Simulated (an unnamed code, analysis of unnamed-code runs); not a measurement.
# MgAl2C2(001): segregation of V_Al

How does the energy of V_Al change with depth under the (001) face of MgAl2C2? Model: a cell of 90 host atoms with 1 Al taken out, a symmetric slab with vacuum.

Method: plane-wave PAW DFT, PBEsol; a slab with vacuum, neutral defects, in the unnamed code.

Report form: the programs' logs are mostly left out.

## Step 1: Starting point

The cell holds 89 atoms: 18 Mg, 35 Al and 36 C. Cell: a = 10.172 Å, b = 10.172 Å, c = 23.000 Å, α = 90.0°, β = 90.0°, γ = 120.0°. It derives from MgAl2C2 (space group P-3m1), repeated 3×3×1. Vacuum lies along c. Nearest the centre at fractional (0.444, 0.556, 0.712): C48 at 2.00 Å, C58 at 2.00 Å, C19 at 2.00 Å, Mg51 at 2.79 Å, Mg42 at 2.79 Å, Mg81 at 2.79 Å, Al84 at 3.39 Å, Al74 at 3.39 Å.

The cell's shortest repeat is 10.2 Å.

## Step 2: The clean slab

The slab is cut stoichiometric, symmetric and without a dipole, at the in-plane lattice of the database's bulk structure, and all its atoms relax. Miller indices refer to pymatgen's conventional standard cell, whose axes can be ordered otherwise than in the space-group symbol.

File slab/input.yaml:

```yaml
crystal:
  lattice:
    - [3.390646, 0.0, 0.0]
    - [-1.695323, 2.936386, 0.0]
    - [0.0, 0.0, 23.0]
  atoms:
    - { symbol: Mg, position: [0.0, 0.0, 0.3733975] }
    - { symbol: Mg, position: [0.0, 0.0, 0.6266025] }
    - { symbol: Al, position: [0.3333333, 0.6666667, 0.4620215] }
    - { symbol: Al, position: [0.6666667, 0.3333333, 0.2847734] }
    - { symbol: Al, position: [0.3333333, 0.6666667, 0.7152266] }
    - { symbol: Al, position: [0.6666667, 0.3333333, 0.5379785] }
    - { symbol: C, position: [0.6666667, 0.3333333, 0.4417831] }
    - { symbol: C, position: [0.3333333, 0.6666667, 0.3050119] }
    - { symbol: C, position: [0.6666667, 0.3333333, 0.6949881] }
    - { symbol: C, position: [0.3333333, 0.6666667, 0.5582169] }
basis:
  ecutwfc: 420
  xc_grid: 2
hamiltonian:
  xc: pbesol
  pseudopotentials: { kind: paw, paw: { folder: soft_1 }, xc_functional: pbe }
kpoints:
  mp_grid: { grid: [3, 3, 1] }
scf:
  occupations: { method: fermi_dirac, width: 0.01 }
  max_iter: 100
relax:
  f_tol: 0.01
  max_steps: 100
  random_displacement: { amplitude: 0.03, seed: 9399 }
output:
  forces: true
  eigenvalues: true
```

Launch:

```console
$ dft run input.yaml --threads 32 --pin off --max-ram 84787MiB --backend cuda --events-out ev --progress --plain --runs-dir out --max-vram 78GiB
```

Wall time 2.8 s (1 × NVIDIA GB200 with 32 threads of Arm Neoverse V2, shared host); peak memory 1.1 GiB; 10 s of CPU time.

The steps of the relaxation:

| step | energy less that of the first step (eV) | largest force component (eV/Å) |
| --- | --- | --- |
| 1 | 0.0000 | 0.5635 |
| 2 | -0.0758 | 0.2891 |
| 3 | -0.0974 | 0.1055 |
| 4 | -0.0986 | 0.0156 |
| 5 | -0.0987 | 0.0039 |

The atoms that moved most (Å, from the sites as typed, ahead of the random displacement, the mean shift of all atoms taken out):

| atom | dx | dy | dz | length |
| --- | --- | --- | --- | --- |
| Al4 | 0.000 | 0.000 | 0.095 | 0.095 |
| Al5 | 0.000 | 0.000 | -0.095 | 0.095 |
| Mg1 | 0.000 | 0.000 | 0.044 | 0.044 |
| Mg2 | 0.000 | 0.000 | -0.044 | 0.044 |
| C10 | 0.000 | 0.000 | -0.038 | 0.038 |
| C7 | 0.000 | 0.000 | 0.038 | 0.038 |
| C8 | 0.000 | 0.000 | 0.034 | 0.034 |
| C9 | 0.000 | 0.000 | -0.033 | 0.033 |

With the common shift taken out, atoms move by up to 0.09 Å from the bulk-cut sites, and by up to 0.09 Å along the normal.

On a dense mesh the slab's energy differs by 84 meV an atom, so the supercells take one more k-point along each vector.

## Step 3: Does the supercell reconstruct?

The clean supercell is relaxed from displaced atoms, since a reconstruction that only the larger cell allows would otherwise be counted to the defect.

File pristine.relax/input.yaml:

```yaml
crystal:
  lattice:
    - [10.171938, 0.0, 0.0]
    - [-5.085969, 8.809158, 0.0]
    - [0.0, 0.0, 23.0]
  atoms:
    - { symbol: Mg, position: [-0.00010724, 0.00051904, 0.37523639] }
    - { symbol: Mg, position: [-0.00013588, 0.00052568, 0.62461976] }
    - { symbol: Al, position: [0.11098739, 0.22273614, 0.46266634] }
    - { symbol: Al, position: [0.22213701, 0.11164336, 0.28882022] }
[... 80 atom lines left out ...]
    - { symbol: Al, position: [0.77764152, 0.88942466, 0.71103625] }
    - { symbol: Al, position: [0.8887598, 0.77829222, 0.53718778] }
    - { symbol: C, position: [0.88876482, 0.77829104, 0.44334838] }
    - { symbol: C, position: [0.77769216, 0.88942073, 0.3063966] }
    - { symbol: C, position: [0.88875341, 0.77831396, 0.69346392] }
    - { symbol: C, position: [0.77764907, 0.88940265, 0.55648331] }
basis:
  ecutwfc: 420
  xc_grid: 2
hamiltonian:
  xc: pbesol
  pseudopotentials: { kind: paw, paw: { folder: soft_1 }, xc_functional: pbe }
kpoints:
  mp_grid: { grid: [2, 2, 1] }
scf:
  occupations: { method: fermi_dirac, width: 0.01 }
  max_iter: 80
output:
  forces: true
relax:
  f_tol: 0.015
  max_steps: 80
  random_displacement: { amplitude: 0.05, seed: 9408 }
```

The job ended after 6.5 s (1 × NVIDIA GB200 with 32 threads; peak memory 1.4 GiB).

Atoms end at most 0.02 Å from the small cell's positions, so the small cell's structure is at least a local minimum.

## Step 4: The defect, layer by layer

Each layer's defect is relaxed from random displacements. Layer 1 is shown in full.

File layer1_M1.relax/input.yaml:

```yaml
crystal:
  lattice:
    - [10.171938, 0.0, 0.0]
    - [-5.085969, 8.809158, 0.0]
    - [0.0, 0.0, 23.0]
  atoms:
    - { symbol: Mg, position: [-0.00011672, 0.00052432, 0.37450022] }
    - { symbol: Mg, position: [-0.00012486, 0.00052233, 0.62535036] }
    - { symbol: Al, position: [0.1109934, 0.22274445, 0.46222834] }
    - { symbol: Al, position: [0.22210803, 0.11163698, 0.28778685] }
    - { symbol: Al, position: [0.1109865, 0.22274462, 0.71206556] }
    - { symbol: Al, position: [0.22210355, 0.11163462, 0.53762207] }
    - { symbol: C, position: [0.22210548, 0.11163497, 0.44229287] }
    - { symbol: C, position: [0.1109969, 0.22274803, 0.30571624] }
[... 77 atom lines left out ...]
    - { symbol: C, position: [0.88877242, 0.77830379, 0.44229343] }
    - { symbol: C, position: [0.77766458, 0.88941504, 0.30571932] }
    - { symbol: C, position: [0.88876337, 0.77829811, 0.69413495] }
    - { symbol: C, position: [0.77765797, 0.88941185, 0.55755957] }
basis:
  ecutwfc: 420
  xc_grid: 2
hamiltonian:
  xc: pbesol
  pseudopotentials: { kind: paw, paw: { folder: soft_1 }, xc_functional: pbe }
kpoints:
  mp_grid: { grid: [2, 2, 1] }
magnetization:
  spin_polarized: true
  initial_magnetization: 1
  spin_locking: { lock_magnetization: hard }
scf:
  occupations: { method: fermi_dirac, width: 0.01 }
  max_iter: 80
output:
  forces: true
relax:
  f_tol: 0.03
  max_steps: 90
  random_displacement: { amplitude: 0.05, seed: 9400 }
```

Wall time 28 s (1 × NVIDIA GB200 with 32 threads); peak memory 1.6 GiB; 2.6 min of CPU time.

Step by step:

| step | energy less that of the first step (eV) | largest force component (eV/Å) |
| --- | --- | --- |
| 1 | 0.0000 | 1.5416 |
| 2 | -1.7794 | 0.7306 |
| 3 | -2.3915 | 0.1671 |
| 4 | -2.4234 | 0.1294 |
| 5 | -2.4304 | 0.0339 |
| 6 | -2.4317 | 0.0311 |
| 7 | -2.4319 | 0.0304 |
| 8 | -2.4311 | 0.0432 |
| 9 | -2.4322 | 0.0407 |
| 10 | -2.4326 | 0.0039 |
| 11 | -2.4326 | 0.0039 |
| 12 | -2.4326 | 0.0026 |

Relaxation step 8 was tried and not accepted.

The atoms that moved most (Å, from the sites as typed, ahead of the random displacement, the mean shift of all atoms taken out):

| atom | dx | dy | dz | length |
| --- | --- | --- | --- | --- |
| Mg81 | -0.164 | -0.101 | 0.200 | 0.278 |
| Mg42 | 0.003 | 0.192 | 0.199 | 0.276 |
| Mg51 | 0.147 | -0.088 | 0.187 | 0.254 |
| C48 | 0.161 | -0.092 | -0.146 | 0.236 |
| C19 | -0.163 | -0.093 | -0.127 | 0.227 |
| C58 | 0.000 | 0.184 | -0.117 | 0.218 |
| Mg61 | -0.001 | 0.025 | -0.049 | 0.055 |
| Mg12 | -0.018 | -0.008 | -0.045 | 0.050 |

Neighbours of the ideal centre at the end:

| atom | distance (Å) |
| --- | --- |
| C19 | 2.208 |
| C58 | 2.209 |
| C48 | 2.214 |
| Mg42 | 2.515 |
| Mg81 | 2.518 |
| Mg51 | 2.540 |
| Al5 | 3.398 |
| Al35 | 3.400 |
| Al15 | 3.401 |
| Al74 | 3.402 |
| Al54 | 3.408 |
| Al84 | 3.410 |

All relaxations:

| layer | depth (Å) | moment (μB) | outcome | structures computed | largest displacement from the input (Å) | time |
| --- | --- | --- | --- | --- | --- | --- |
| 1 | 0.00 | 1 | converged | 12 | 0.28 | 28 s |
| 2 | 4.01 | 1 | converged | 6 | 0.27 | 16 s |

The relaxation ends 27 meV an atom lower than the displaced start, with a largest force component of 0.0026 eV/Å.

## Step 5: Energies and states

Single points on the relaxed structures give the energies, all at one sampling, and show where the defect's states lie.

File layer2_M1.point.pbesol/input.yaml:

```yaml
crystal:
  lattice:
    - [10.171938, 0.0, 0.0]
    - [-5.085969, 8.809158, 0.0]
    - [0.0, 0.0, 23.0]
  atoms:
    - { symbol: Mg, position: [0.00028993, 0.00118002, 0.37395773] }
    - { symbol: Mg, position: [0.00043148, 0.00046863, 0.62579715] }
[... 30 atom lines left out ...]
    - { symbol: Al, position: [0.45358618, 0.24039508, 0.46908408] }
[... 6 atom lines left out ...]
    - { symbol: C, position: [0.43849069, 0.2102211, 0.55984832] }
[... 2 atom lines left out ...]
    - { symbol: Al, position: [0.45356879, 0.54737321, 0.46914173] }
[... 5 atom lines left out ...]
    - { symbol: C, position: [0.43852683, 0.56253443, 0.55986222] }
[... 22 atom lines left out ...]
    - { symbol: Al, position: [0.76066693, 0.54742335, 0.46914677] }
[... 6 atom lines left out ...]
    - { symbol: C, position: [0.79080796, 0.5625319, 0.55985943] }
[... 9 atom lines left out ...]
    - { symbol: C, position: [0.7785454, 0.89025525, 0.557238] }
basis:
  ecutwfc: 420
  xc_grid: 2
hamiltonian:
  xc: pbesol
  pseudopotentials: { kind: paw, paw: { folder: soft_1 }, xc_functional: pbe }
kpoints:
  mp_grid: { grid: [2, 2, 1] }
magnetization:
  spin_polarized: true
  initial_magnetization: 1
  spin_locking: { lock_magnetization: hard }
scf:
  occupations: { method: fermi_dirac, width: 0.01 }
  max_iter: 100
output:
  forces: true
  eigenvalues: true
  eigenstates: { localisation: true }
  populations: true
checkpoint:
  write: "../layer2_M1.point.pbesol.run"
  compress: false
  write_wavefunctions: false
  write_every: 100000
```

Elapsed: 7.2 s, on 1 × NVIDIA GB200 with 32 threads; peak memory 3.4 GiB; 79 s of CPU time.

States next to the filling edge at the first k-point, on the run's own zero (eigenstates.tsv). The participation number counts the atoms that a state is spread over, of 89; bands count from 0.

| spin | band | energy (eV) | occupation | participation | largest share on | share |
| --- | --- | --- | --- | --- | --- | --- |
| down | 206 | 1.674 | 1.00 | 13.5 | C58 | 0.11 |
| down | 207 | 1.701 | 1.00 | 16.6 | C46 | 0.17 |
| down | 208 | 1.754 | 1.00 | 27.5 | C76 | 0.07 |
| down | 209 | 1.754 | 1.00 | 27.5 | C66 | 0.07 |
| down | 210 | 1.996 | 0.48 | 31.6 | C40 | 0.07 |
| down | 211 | 2.000 | 0.39 | 32.4 | C79 | 0.06 |
| down | 212 | 2.021 | 0.07 | 29.7 | C57 | 0.05 |
| down | 213 | 2.023 | 0.06 | 30.4 | C18 | 0.05 |
| down | 214 | 2.228 | 0.00 | 13.9 | C40 | 0.21 |
| down | 215 | 2.236 | 0.00 | 13.3 | C79 | 0.18 |
| down | 216 | 3.942 | 0.00 | 46.0 | Al63 | 0.05 |
| up | 208 | 1.720 | 1.00 | 27.0 | C79 | 0.07 |
| up | 209 | 1.722 | 1.00 | 27.0 | C40 | 0.09 |
| up | 210 | 1.929 | 1.00 | 32.5 | C79 | 0.07 |
| up | 211 | 1.933 | 1.00 | 32.5 | C40 | 0.08 |
| up | 212 | 1.973 | 1.00 | 32.0 | C18 | 0.04 |
| up | 213 | 1.974 | 1.00 | 32.0 | C28 | 0.04 |
| up | 214 | 2.146 | 0.00 | 20.7 | C79 | 0.13 |
| up | 215 | 2.153 | 0.00 | 19.4 | C40 | 0.16 |
| up | 216 | 3.934 | 0.00 | 46.0 | Al63 | 0.05 |
| up | 217 | 4.302 | 0.00 | 45.9 | Al35 | 0.04 |
| up | 218 | 4.402 | 0.00 | 49.4 | Al44 | 0.08 |

Valence electrons by atom (Löwdin), nearest atoms first, with the excess over far atoms of the same element, which can also hold differences between inequivalent host sites (the log counts sites from 0):

| atom | distance from the centre (Å) | electrons | excess |
| --- | --- | --- | --- |
| C49 | 2.13 | 5.287 | 0.024 |
| C40 | 2.13 | 5.283 | 0.020 |
| C79 | 2.14 | 5.288 | 0.025 |
| Al43 | 2.39 | 2.368 | -0.025 |
| Al33 | 2.39 | 2.369 | -0.025 |
| Al72 | 2.40 | 2.368 | -0.026 |
| C46 | 2.41 | 5.378 | 0.116 |
| Mg81 | 2.54 | 8.424 | 0.028 |

The largest moments in the atoms' spheres: C79 0.06, C49 0.05, C40 0.04, C57 0.03, C28 0.03, C18 0.03 μB.

Against the clean slab and Al (fcc):

| layer | depth (Å) | total moment (μB) | formation energy (eV) | against the deepest layer (eV) |
| --- | --- | --- | --- | --- |
| 1 | 0.00 | 1 | 4.99 | 0.19 |
| 2 | 4.01 | 1 | 4.81 | 0.00 |

## Step 6: What came out

* highest less deepest of the layers obtained (PBEsol): 0.19 eV
* layer of the lowest energy (PBEsol): 2

Under PBEsol V_Al is 0.19 eV higher in layer 1 than in layer 2, 4.0 Å down, so of the sites run the one at the surface is the less favoured. The clean slab's gap at this sampling is 1.82 eV. Limits: neutral states alone; one site a layer, which need not be the same crystallographic site in every layer, at most four layers; one defect on one side of the slab, 10.2 Å from its images and with no dipole correction; the deepest layer of so thin a slab is not yet bulk, and the thickness was not varied; the in-plane lattice is the database's, not relaxed here; no adsorbates, no temperature.

[Logs are printed without paths, hosts, clocks, repeated set-up lines and the standing remarks that a program may print on its own settings, such as how far it seeks lower states.]

[Hosts, paths, dates, database ids (printed as entryN), source tags and the programs' standing remarks are cut or masked in the printed files.]

[Maps of the electrostatic potential energy from the unnamed code leave out the sawtooth potential of an applied field or a dipole correction, so their vacuum need not be flat.]
